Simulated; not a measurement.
# Collinear magnetic orders of NiPt, part 2 of 2

A self-consistent run ends on one state, which hangs on the start. Several orders of NiPt are therefore started and their energies compared.

Plane-wave spin-polarised DFT; first run at r²SCAN; each input names its own settings.

So far. Step 2 (Order 1, typed as ferro +): The run ends ferromagnetic, with moments up to 0.988 μB.

## Step 3: Run 2 (antiferro q=(0,0,1/2) +−)

Level of this step: r²SCAN; plane-wave spin-polarised DFT, collinear, default PAW files, self-consistent single point.

Wavevectors q are in fractions of the reciprocal vectors of the first cell as typed.

Opposed moments come next; the k mesh has the same density, so that energies compare.

The cell is doubled to 4 atoms to hold this order.

input.yaml

```yaml
crystal:
  lattice:
    - [1.3535998424, 0.7815012334, 4.2296453483]
    - [-1.3535998424, 0.7815012334, 4.2296453483]
    - [0.0, -3.1260049336, 8.4592906966]
  atoms:
    - { symbol: Ni, position: [0.0, 0.0, 0.0], spin: 1.0 }
    - { symbol: Ni, position: [0.0, 0.0, 0.5], spin: -1.0 }
    - { symbol: Pt, position: [0.5, 0.5, 0.25] }
    - { symbol: Pt, position: [0.5, 0.5, 0.75] }
magnetization:
  spin_polarized: true
kpoints:
  mp_grid: { grid: [20, 20, 10] }
hamiltonian:
  xc: r2scan
scf:
  occupations: { method: fermi_dirac, width: 0.15 }
  lower_state_search: "off"
checkpoint:
  write: ground.run
  compress: false
  write_wavefunctions: false
  write_every: 100000
```

On the command line:

```bash
$ dft run input.yaml --threads 2 --pin off --max-ram 5120MiB --backend cpu --events-out ev --progress --plain --runs-dir out
```

Numbers of over 12 decimals in the logs are rounded to 6 here.

The program printed:

```text
basis.fft_grid_basis auto: the FFT boxes are laid along the combinations [[1, -1, 0], [0, 1, 0], [-1, -1, 1]] of the cell's own vectors, 2.707, 4.509 and 4.689 Å long. The dense box has 20×36×36 points. Along the cell's own vectors, as sized, it would have 36×36×72, 3.60 times as many. Of the 4 symmetry operations that the crystal satisfies within crystal.symmetry.tolerance (time reversal apart; of a slab, those that [...]
band count auto-derived: 46 (N_el = 72.0; filled up to band 36; 45 by the electrons, moments and atoms)
Engine: dft, aarch64-unknown-linux-gnu
Pseudopotentials: kind: paw
Pseudopotential: Ni, paw, valence charge 18, recommended cutoff 500 eV (meta_gga), Ni.paw
Pseudopotential: Pt, paw, valence charge 18, recommended cutoff 500 eV (meta_gga), Pt.paw
Functional definition: r2SCAN
  parameter k0 = 0.174
  parameter k1 = 0.065
  parameter a1 = 4.9479
  exchange = r2scan_x(k0 = k0, k1 = k1, a1 = a1)
  correlation = r2scan_c
Crystal: 4 atoms, lattice volume = 53.691 Å³
Basis set: ecut = 500 eV, 1369 PW (Γ), FFT grids on a1−a2, a2, −a1−a2+a3, exchange–correlation on 80×144×144 points (64 copies of the dense FFT grid, shifted against one another)
Bands: 46, of which v1, the nominal top of the filled ones, is band 36 counted from 1 (35 counted from 0)
Symmetry: 4 space group operations
Space group: C2/m (ITA 12), of the structure as read, at distance tolerance 3.8e-5 Å
Magnetic group: BNS 12.63 (UNI 70), of the structure as read, at distance tolerance 3.8e-5 Å
k-points: 1062 of 4000
Non-local potential: Ni, projectors of the file, l = 0: 3, l = 1: 2, l = 2: 3, l = 3: 1
Non-local potential: Pt, projectors of the file, l = 0: 3, l = 1: 2, l = 2: 2, l = 3: 1
PAW form: soft (Blöchl's): semilocal exchange-correlation on the pseudo side does not see the compensation charge
PAW frozen core: Ni, regenerated for the run's functional (the file was generated under x = pbe(κ = 0.804, μ = 0.219515), c = pbe(β = 0.066725))
PAW frozen core: Pt, regenerated for the run's functional (the file was generated under x = pbe(κ = 0.804, μ = 0.219515), c = pbe(β = 0.066725))
PAW one-centre angular grid: Ni, 590 points (default); XC on 160 Gauss nodes
PAW one-centre angular grid: Pt, 590 points (default); XC on 160 Gauss nodes
Initial density: superposition of atomic densities (chi_scale 0.1, normalization cell)
Starting moments: Σ|m| = 2 μB on 2 of 4 sites
Starting magnetic order: antiferromagnet; a translation exchanges its spin sublattices: spin-degenerate at every k-point
Initial wavefunctions: pseudopotential atomic-orbital guess
Functional: x = r2scan, c = r2scan; τ floored in thin density (d = 2e-4 eV/Å³)
[...]
SCF iter   4: F=-36763.374819 eV  HF=-36764.419050 eV  |F-HF|=1.04e0  |Δ(HF+E_count)|=   2.81e-1  Δρ=3.05e-2 (↑3.05e-2 ↓3.05e-2)  dr2=1.35e0  dr2_τ=5.77e-2  dr2_m=3.31e-2  M=0.000 μB ∫|m|=1.381 μB  β_m=1.00  ethr=3.10e-3  ⟨swp⟩=2.7  Hψ=69859  notcnv=0  defer=1931  κ⁻¹=5.8e-4(r=3)
SCF iter   5: F=-36763.999097 eV  HF=-36764.438386 eV  |F-HF|=4.39e-1  |Δ(HF+E_count)|=   1.93e-2  Δρ=1.59e-2 (↑1.59e-2 ↓1.59e-2)  dr2=4.93e-1  dr2_τ=9.16e-3  dr2_m=4.13e-2  M=0.000 μB ∫|m|=1.203 μB  β_m=0.30  ethr=1.87e-3  ⟨swp⟩=2.2  Hψ=69736  notcnv=0  defer=2032  κ⁻¹=6.5e-5(r=4)
SCF iter   6: F=-36764.441069 eV  HF=-36764.446151 eV  |F-HF|=5.08e-3  |Δ(HF+E_count)|=   7.76e-3  Δρ=4.78e-3 (↑4.78e-3 ↓4.78e-3)  dr2=4.15e-2  dr2_τ=2.87e-3  dr2_m=3.35e-3  M=0.000 μB ∫|m|=1.364 μB  β_m=1.00  ethr=6.84e-4  ⟨swp⟩=2.0  Hψ=57732  notcnv=0  defer=2032  κ⁻¹=5.3e-6(r=5)
SCF iter   7: F=-36764.462090 eV  HF=-36764.450943 eV  |F-HF|=1.11e-2  |Δ(HF+E_count)|=   4.79e-3  Δρ=4.10e-3 (↑4.10e-3 ↓4.10e-3)  dr2=1.91e-2  dr2_τ=1.59e-4  dr2_m=1.42e-3  M=0.000 μB ∫|m|=1.399 μB  β_m=1.00  ethr=5.76e-5  ⟨swp⟩=2.0  Hψ=77681  notcnv=0  defer=2028  κ⁻¹=1.1e-6(r=6)
SCF iter   8: F=-36764.475556 eV  HF=-36764.457994 eV  |F-HF|=1.76e-2  |Δ(HF+E_count)|=   7.05e-3  Δρ=2.80e-3 (↑2.80e-3 ↓2.80e-3)  dr2=6.07e-3  dr2_τ=3.89e-5  dr2_m=1.29e-3  M=0.000 μB ∫|m|=1.432 μB  β_m=1.00  ethr=2.65e-5  ⟨swp⟩=1.0  Hψ=51049  notcnv=0  defer=2028  κ⁻¹=2.8e-7(r=7)
SCF iter   9: F=-36764.483648 eV  HF=-36764.465063 eV  |F-HF|=1.86e-2  |Δ(HF+E_count)|=   7.07e-3  Δρ=1.69e-3 (↑1.69e-3 ↓1.69e-3)  dr2=1.30e-3  dr2_τ=2.02e-5  dr2_m=6.79e-4  M=0.000 μB ∫|m|=1.455 μB  β_m=1.00  ethr=8.43e-6  ⟨swp⟩=2.0  Hψ=57720  notcnv=0  defer=2028  κ⁻¹=5.8e-8(r=8)
[...]
spin-set hold released at iteration 19 (site moments' squared step at or under half its running peak, from the soft ceiling on): the magnetisation degrees of freedom join the quasi-Newton model from the next iteration; the mixer history was flushed
[...]
SCF iter  28: F=-36764.514363 eV  HF=-36764.514386 eV  |F-HF|=2.30e-5  |Δ(HF+E_count)|=   8.28e-6  Δρ=1.74e-4 (↑1.74e-4 ↓1.74e-4)  dr2=4.50e-5  dr2_τ=1.50e-7  dr2_m=3.29e-6  M=0.000 μB ∫|m|=1.897 μB  β_m=0.30  ethr=1.46e-8  ⟨swp⟩=2.0  Hψ=85108  notcnv=0  defer=2025  κ⁻¹=4.3e-7(r=8)
SCF iter  29: F=-36764.514380 eV  HF=-36764.514391 eV  |F-HF|=1.16e-5  |Δ(HF+E_count)|=   5.39e-6  Δρ=1.10e-4 (↑1.10e-4 ↓1.10e-4)  dr2=1.87e-5  dr2_τ=5.31e-8  dr2_m=1.05e-6  M=0.000 μB ∫|m|=1.895 μB  β_m=0.30  ethr=1.46e-8  ⟨swp⟩=2.0  Hψ=61774  notcnv=0  defer=2025  κ⁻¹=3.2e-5(r=8)
SCF iter  30: F=-36764.514392 eV  HF=-36764.514392 eV  |F-HF|=3.31e-7  |Δ(HF+E_count)|=   1.09e-6  Δρ=2.83e-5 (↑2.83e-5 ↓2.83e-5)  dr2=9.11e-7  dr2_τ=5.49e-9  dr2_m=1.28e-7  M=0.000 μB ∫|m|=1.895 μB  β_m=0.30  ethr=1.46e-8  ⟨swp⟩=2.3  Hψ=71087  notcnv=0  defer=2025  κ⁻¹=1.5e-5(r=8)
SCF iter  31: F=-36764.514393 eV  HF=-36764.514393 eV  |F-HF|=7.83e-8  |Δ(HF+E_count)|=   8.44e-7  Δρ=1.46e-5 (↑1.46e-5 ↓1.46e-5)  dr2=1.28e-7  dr2_τ=7.95e-10  dr2_m=3.15e-8  M=0.000 μB ∫|m|=1.896 μB  β_m=0.30  ethr=1.27e-9  ⟨swp⟩=2.0  Hψ=85932  notcnv=0  defer=2025  κ⁻¹=1.1e-5(r=8)
SCF iter  32: F=-36764.514393 eV  HF=-36764.514393 eV  |F-HF|=5.95e-7  |Δ(HF+E_count)|=   2.20e-7  Δρ=2.48e-5 (↑2.48e-5 ↓2.48e-5)  dr2=9.06e-7  dr2_τ=3.11e-9  dr2_m=5.56e-8  M=0.000 μB ∫|m|=1.896 μB  β_m=0.30  ethr=1.39e-10  ⟨swp⟩=3.0  Hψ=130592  notcnv=0  κ⁻¹=2.4e-6(r=8)
```

It took 6.3 min on 2 threads of Arm Neoverse V1, shared host; peak memory 3.3 GiB.

Residual by cycle:

cycle, log10 residual and a bar from the least value:
```
        1        1.8 ##############################
        4        0.1 ########################
        7       -1.7 #################
        9       -2.9 ############
       12       -2.5 ##############
       15       -1.7 #################
       18       -1.2 ##################
       21       -2.2 ###############
       24       -2.8 ############
       26       -4.2 #######
       29       -4.7 #####
       32       -6.0
```

The run was cut off at its time limit.

After 32 cycles the residual stands at 9.1e-7.

## Step 4: Run 3 (antiferro q=(0,1/2,1/2) +−)

The cell is doubled to 4 atoms to hold this order.

input.yaml, the sections that differ from step 3:

```yaml
crystal:
  lattice:
    - [1.3535998424, 0.7815012334, 4.2296453483]
    - [-2.7071996848, 1.5630024668, 8.4592906966]
    - [-1.3535998424, -0.7815012334, 8.4592906966]
  atoms:
    - { symbol: Ni, position: [0.0, 0.0, 0.0], spin: 1.0 }
    - { symbol: Ni, position: [0.0, 0.5, 0.0], spin: -1.0 }
    - { symbol: Pt, position: [0.5, 0.0, 0.5] }
    - { symbol: Pt, position: [0.5, 0.5, 0.5] }
kpoints:
  mp_grid: { grid: [20, 10, 20] }
# magnetization, hamiltonian, scf, checkpoint: as in step 3
```

The program printed:

```text
basis.fft_grid_basis auto: the FFT boxes are laid along the combinations [[1, 0, 0], [0, 1, -1], [-2, 0, 1]] of the cell's own vectors, 4.509, 2.707 and 4.689 Å long. The dense box has 36×20×36 points. Along the cell's own vectors, as sized, it would have 36×72×64, 6.40 times as many. basis.fft_grid_basis: typed keeps the cell's own vectors: state it where this run's energies or levels are differenced outside the engine with another run's, or held beside a run that keeps those vectors.
[...]
SCF iter  28: F=-36764.488154 eV  HF=-36764.488151 eV  |F-HF|=3.51e-6  |Δ(HF+E_count)|=   1.33e-5  Δρ=1.29e-4 (↑1.29e-4 ↓1.29e-4)  dr2=1.01e-5  dr2_τ=6.85e-8  dr2_m=3.77e-6  M=0.000 μB ∫|m|=1.850 μB  β_m=0.30  ethr=2.93e-8  ⟨swp⟩=1.8  Hψ=56046  notcnv=0  defer=2171  κ⁻¹=3.5e-5(r=8)
SCF iter  29: F=-36764.488174 eV  HF=-36764.488177 eV  |F-HF|=2.84e-6  |Δ(HF+E_count)|=   2.56e-5  Δρ=9.94e-5 (↑9.94e-5 ↓9.94e-5)  dr2=9.52e-6  dr2_τ=5.60e-8  dr2_m=1.88e-6  M=0.000 μB ∫|m|=1.853 μB  β_m=0.30  ethr=1.40e-8  ⟨swp⟩=2.1  Hψ=89292  notcnv=0  defer=2171  κ⁻¹=3.6e-5(r=8)
Error: SIGTERM received: cancelled by the caller after 29 completed SCF iterations
```

Wall time 6.2 min (2 threads); peak memory 3.4 GiB.

Residual by cycle:

cycle, log10 residual and a bar from the least value:
```
        1        1.8 ##############################
        4        0.1 #######################
        6       -1.4 ################
        9       -2.4 ############
       11       -3.5 #######
       14       -1.9 ##############
       16       -1.8 ##############
       19       -2.8 ##########
       21       -2.9 #########
       24       -4.3 ###
       26       -4.7 ##
       29       -5.0
```

The run was cut off at its time limit.

After 29 cycles the residual stands at 9.5e-6.

The program's message: “Error: SIGTERM received: cancelled by the caller after 29 completed SCF iterations”

## Step 5: Order 4, typed as antiferro q=(1/2,1/2,1/2) +−

The density is converged from the given moments; the state reached depends on that start.

The cell is doubled to 4 atoms to hold this order.

input.yaml, the sections that differ from step 4:

```yaml
crystal:
  lattice:
    - [2.7071996848, 1.5630024668, 8.4592906966]
    - [0.0, 1.5630024668, 8.4592906966]
    - [1.3535998424, -0.7815012334, 8.4592906966]
  atoms:
    - { symbol: Ni, position: [0.0, 0.0, 0.0], spin: 1.0 }
    - { symbol: Ni, position: [0.5, 0.0, 0.0], spin: -1.0 }
    - { symbol: Pt, position: [0.75, 0.5, 0.5] }
    - { symbol: Pt, position: [0.25, 0.5, 0.5] }
kpoints:
  mp_grid: { grid: [10, 20, 20] }
# magnetization, hamiltonian, scf, checkpoint: as in step 4
```

The program printed:

```text
[...]
Crystal: 4 atoms, lattice volume = 53.691 Å³
Basis set: ecut = 500 eV, 1333 PW (Γ), FFT grids on a1−a3, a2−a3, a3, exchange–correlation on 80×80×256 points (64 copies of the dense FFT grid, shifted against one another)
Bands: 46, of which v1, the nominal top of the filled ones, is band 36 counted from 1 (35 counted from 0)
Symmetry: 12 space group operations
[...]
Absolute magnetization: 1.9846 μB (∫|ρ↑−ρ↓|, with the PAW one-centre terms)
[...]
Per-site moments (μB) at R_I (Å): [(0.895547, 1.084761), (-0.895547, 1.084761), (-2.1925179708529768e-16, 1.084761), (-4.5242016336764635e-16, 1.084761)]
Free energy (F): -36764.536308 eV
[...]
Internal energy: -36764.183259 eV  (E = F + TS)
E sigma→0 (E₀):  -36764.359784 eV
Entropy (-TS):   -0.353048 eV (-88.262 meV/atom)
Fermi energy:    20.345305 eV
[...]
[key lines of the parts left out:]
SCF converged after 31 iterations
Magnetization: 0.0000 μB (36.0000 up, 36.0000 down)
```

Run time: 2.5 min. Hardware: 2 threads; peak memory 1.5 GiB; 5 min of CPU time.

The run ends antiferromagnetic, with moments up to 0.896 μB, 41.8 meV an atom above the first run in free energy.

## Step 6: The states side by side

Lowest of the starts tried; no proof of the ground state. Ranking, by row:

```tsv
typed order	final state	order kept	energy over the lowest (meV an atom)	energy (meV a magnetic atom)	largest moment (μB)	net moment (μB a cell)	atoms
ferro +	ferromagnetic	yes	0	0	0.988	1.127	2
antiferro q=(1/2,1/2,1/2) +-	antiferromagnetic	yes	41.81	83.63	0.896	0	4
```

## Step 7: Results

```
lowest state found                : ferromagnetic (typed ferro +)
largest site moment in that state : 0.988 μB
net moment a cell in that state   : 1.13 μB
next state                        : antiferromagnetic, 83.6 meV a magnetic atom higher
```

In words: Of the runs that finished, the ferromagnetic state from the start «ferro +» lies lowest, with moments up to 0.988 μB, 84 meV a magnetic atom below the next, an antiferromagnetic state. Not in the ranking, since the run did not finish: «antiferro q=(0,0,1/2) +−» and «antiferro q=(0,1/2,1/2) +−». These are free energies at a smearing of 0.15 eV; extrapolated to zero width the step to the next state is 114 meV a magnetic atom.

To bear in mind: Only free energies at a smearing of 0.15 eV are compared; with states at the Fermi level the differences shift at zero width. Only 2 distinct end states were reached, which is no proof of the ground state: further patterns and wavevectors are not in the ranking. The cell is a computed entry of a database, at its computed volume; whether it is the phase that this substance takes at low temperature was not checked, so the results belong to this structure alone. The program's own search for lower states was off in the run that this rests on.

[Logs and program files are shortened in this print: banners, set-up blocks, solver, clock and traceback lines can be left out without a mark of their own.]

[Logs are printed without paths, hosts, clocks, repeated set-up lines and the standing remarks that a program may print on its own settings, such as how far it seeks lower states.]

[Hosts, paths, dates, database ids (printed as entryN), source tags and the programs' standing remarks are cut or masked in the printed files.]

[Where a cell is said to come from a database of computed structures, the database is the Materials Project.]
